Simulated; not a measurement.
# Angle-resolved view of monolayer Ti5S8, part 3 of 3

How far below the vacuum do the levels of monolayer Ti5S8 lie, and where along the normal do they sit?

DFT, LDA, plane-wave PAW, default files, scalar-relativistic.

So far, work function, upper face (eV): step 3 (relaxing the atoms) 5.72; step 4 (bands by layer) 5.73.

**5. Maps in the surface zone**

Analysers record intensity over the zone at fixed energy, so the same weights are taken on a square grid of wave vectors.

Contents of input.yaml:

```yaml
crystal:
  lattice:
    - [3.2825820947, 0.0, 0.0]
    - [0.0, 5.7014607004, 0.0]
    - [0.0, 0.0, 23.7520917417]
  atoms:
    - { symbol: S, position: [0.0, 0.0542318405, 0.678782464] }
    - { symbol: S, position: [0.5, 0.5525782774, 0.676692788] }
    - { symbol: Ti, position: [0.5, 0.2140258585, 0.6188512414] }
    - { symbol: Ti, position: [0.0, 0.7261731114, 0.6188835794] }
    - { symbol: S, position: [0.5, 0.8829227152, 0.5560581841] }
    - { symbol: S, position: [0.0, 0.391534547, 0.5556434948] }
    - { symbol: Ti, position: [0.5, 0.2136142594, 0.4924851603] }
    - { symbol: S, position: [0.0, 0.0220308699, 0.4419408483] }
    - { symbol: S, position: [0.5, 0.5579295833, 0.4433188736] }
    - { symbol: Ti, position: [0.0, 0.3704975459, 0.3834893202] }
    - { symbol: Ti, position: [0.5, 0.8701314456, 0.3788891512] }
    - { symbol: S, position: [0.5, 0.2105471232, 0.3227646759] }
    - { symbol: S, position: [0.0, 0.7019190797, 0.3203257138] }
kpoints:
  mp_grid: { grid: [12, 8, 1] }
scf:
  occupations: { method: fermi_dirac, width: 0.05 }
  n_extra_bands: 13
hamiltonian:
  xc: lda
  pseudopotentials: { kind: paw }
output:
  forces: true
  write_potential: true
  volumetric_format: []
  eigenstates:
    kpoints:
      - [0.4049418, -0.0335464, 0.0]
      - [0.45453, -0.0335464, 0.0]
      - [-0.4958818, -0.0335464, 0.0]
      - [-0.4462937, -0.0335464, 0.0]
      - [-0.3967055, -0.0335464, 0.0]
      - [-0.3471173, -0.0335464, 0.0]
      # [... 161 more points ...]
      - [-0.0495882, 0.0, 0.0]
      - [0.0, 0.0, 0.0]
    e_range: [-3.0, 1.5]
    unfold:
      supercell_matrix: [[1, 0, 0], [0, 1, 0], [0, 0, 1]]
      layers:
        axis: 3
        edges: [0.151919, 0.413329, 0.413429, 0.58737, 0.58747, 0.847188]
efield:
  axis: 3
  dipole_correction: true
```

Started as:

```bash
dft run input.yaml --threads 2 --pin off --max-ram 6144MiB --backend cpu --events-out ev --progress --plain --runs-dir out
```

The job ended after 7.8 min (2 threads of Arm Neoverse V1, shared host; peak memory 2.4 GiB; 16 min of CPU time).

A(k, E = +0.00 eV), top over kx and ky. Zero: Fermi level; centre [0, 0, 0]; axes [1, 0, 0], [0, 1, 0].

Values in eV⁻¹, 12 rows by 16 columns, each cell a mean:
```
0.56 0.56 0.56 0.62 0.80 1.21 1.38 1.02 1.02 1.38 1.21 0.80 0.62 0.56 0.56 0.56
1.14 1.19 1.15 1.12 1.29 1.07 1.40 0.97 0.97 1.40 1.07 1.29 1.12 1.15 1.19 1.14
1.37 1.31 1.37 1.26 1.25 0.94 1.40 1.76 1.76 1.40 0.94 1.25 1.26 1.37 1.31 1.37
0.97 0.66 0.97 1.53 1.33 0.96 1.29 2.28 2.28 1.29 0.96 1.33 1.53 0.97 0.66 0.97
1.51 1.70 1.52 1.16 1.31 1.00 1.44 1.17 1.17 1.44 1.00 1.31 1.16 1.52 1.70 1.51
0.67 0.62 0.66 0.80 0.96 1.15 1.37 0.97 0.97 1.37 1.15 0.96 0.80 0.66 0.62 0.67
0.67 0.62 0.66 0.80 0.96 1.15 1.37 0.97 0.97 1.37 1.15 0.96 0.80 0.66 0.62 0.67
1.51 1.70 1.52 1.16 1.31 1.00 1.44 1.17 1.17 1.44 1.00 1.31 1.16 1.52 1.70 1.51
0.97 0.66 0.97 1.53 1.33 0.96 1.29 2.28 2.28 1.29 0.96 1.33 1.53 0.97 0.66 0.97
1.37 1.31 1.37 1.26 1.25 0.94 1.40 1.76 1.76 1.40 0.94 1.25 1.26 1.37 1.31 1.37
1.14 1.19 1.15 1.12 1.29 1.07 1.40 0.97 0.97 1.40 1.07 1.29 1.12 1.15 1.19 1.14
0.56 0.56 0.56 0.62 0.80 1.21 1.38 1.02 1.02 1.38 1.21 0.80 0.62 0.56 0.56 0.56
```
Columns: kx (Å⁻¹) from -1.14 to 1.14; rows upwards: ky (Å⁻¹) from -1.14 to 1.14.

A(k, E = -0.50 eV), top over kx and ky. Zero: Fermi level; centre [0, 0, 0]; axes [1, 0, 0], [0, 1, 0].

Ten even steps from '_' (0.14 eV⁻¹) to '@' (2.64 eV⁻¹):
```
__________________..::**@@**::..__________________
__________________..::++@@++::..__________________
__________________..::--++--::..__________________
................__......--......__................
................__..............__................
----------::....__..............__....::----------
--**##++--::..____....__..__....____..::--++##**--
--++++==--::..____....__..__....____..::--==++++--
::::::::::......__..............__......::::::::::
................__......::......__................
__________________....::==::....__________________
__________________..::==%%==::..__________________
__________________..::##@@##::..__________________
__________________..::==%%==::..__________________
__________________....::==::....__________________
................__......::......__................
::::::::::......__..............__......::::::::::
--++++==--::..____....__..__....____..::--==++++--
--**##++--::..____....__..__....____..::--++##**--
----------::....__..............__....::----------
................__..............__................
................__......--......__................
__________________..::--++--::..__________________
__________________..::++@@++::..__________________
__________________..::**@@**::..__________________
```
Columns: kx (Å⁻¹) from -1.14 to 1.14; rows upwards: ky (Å⁻¹) from -1.14 to 1.14.

Levels are drawn here with a half width of 0.15 eV, so heights of A(k,E) don't compare between steps with other widths.

In the map at +0.00 eV the intensity peaks 0.57 Å⁻¹ from the map's centre (the map runs past the first zone), and 68 % of the points pass 30 % of that peak; the grid step of 0.09 Å⁻¹ is coarse against sharp contours.

**6. Summary of results**

```yaml
work_function: 5.73 eV (other face 5.83 eV)
ti_3d_centre_of_the_filled_part_above_minus_10_ev_from_the_plotted_curve_middle: -3.03 eV
```

In words: The Fermi level of monolayer Ti5S8 lies 5.73 eV (other face 5.83 eV) below the vacuum. At 21.2 eV the valence spectrum has its highest listed peaks within 10.8 eV at 0.2 eV (Ti 3d), 3.0 eV (S 3p), 4.2 eV (S 3p) and 6.0 eV (S 3p). At 1486.7 eV the valence spectrum has its highest listed peaks within 13 eV at 2.5 eV (S 3p), 3.1 eV (S 3p), 4.2 eV (S 3p), 4.8 eV (S 3p) and 12.2 eV (S 3s). The shell named is the one with most of the intensity, cross sections included, not always the one with most states there. In the main run, from 1486.7 eV towards hard X-rays the S 3s share grows by 25 points, as its cross section falls more slowly with photon energy than those of the shells it gains on. The run has no spin polarisation and ends without a clear gap; magnetic or distorted states weren't searched for. The structure comes from a computed Materials Project entry, not from a measurement.

[Logs are printed without paths, hosts, clocks, repeated set-up lines and the standing remarks that a program may print on its own settings, such as how far it seeks lower states.]

[Hosts, paths, dates, database ids (printed as entryN), source tags and the programs' standing remarks are cut or masked in the printed files.]

[Maps of the electrostatic potential energy from the program leave out the sawtooth potential of an applied field or a dipole correction, so their vacuum need not be flat; work functions include it.]
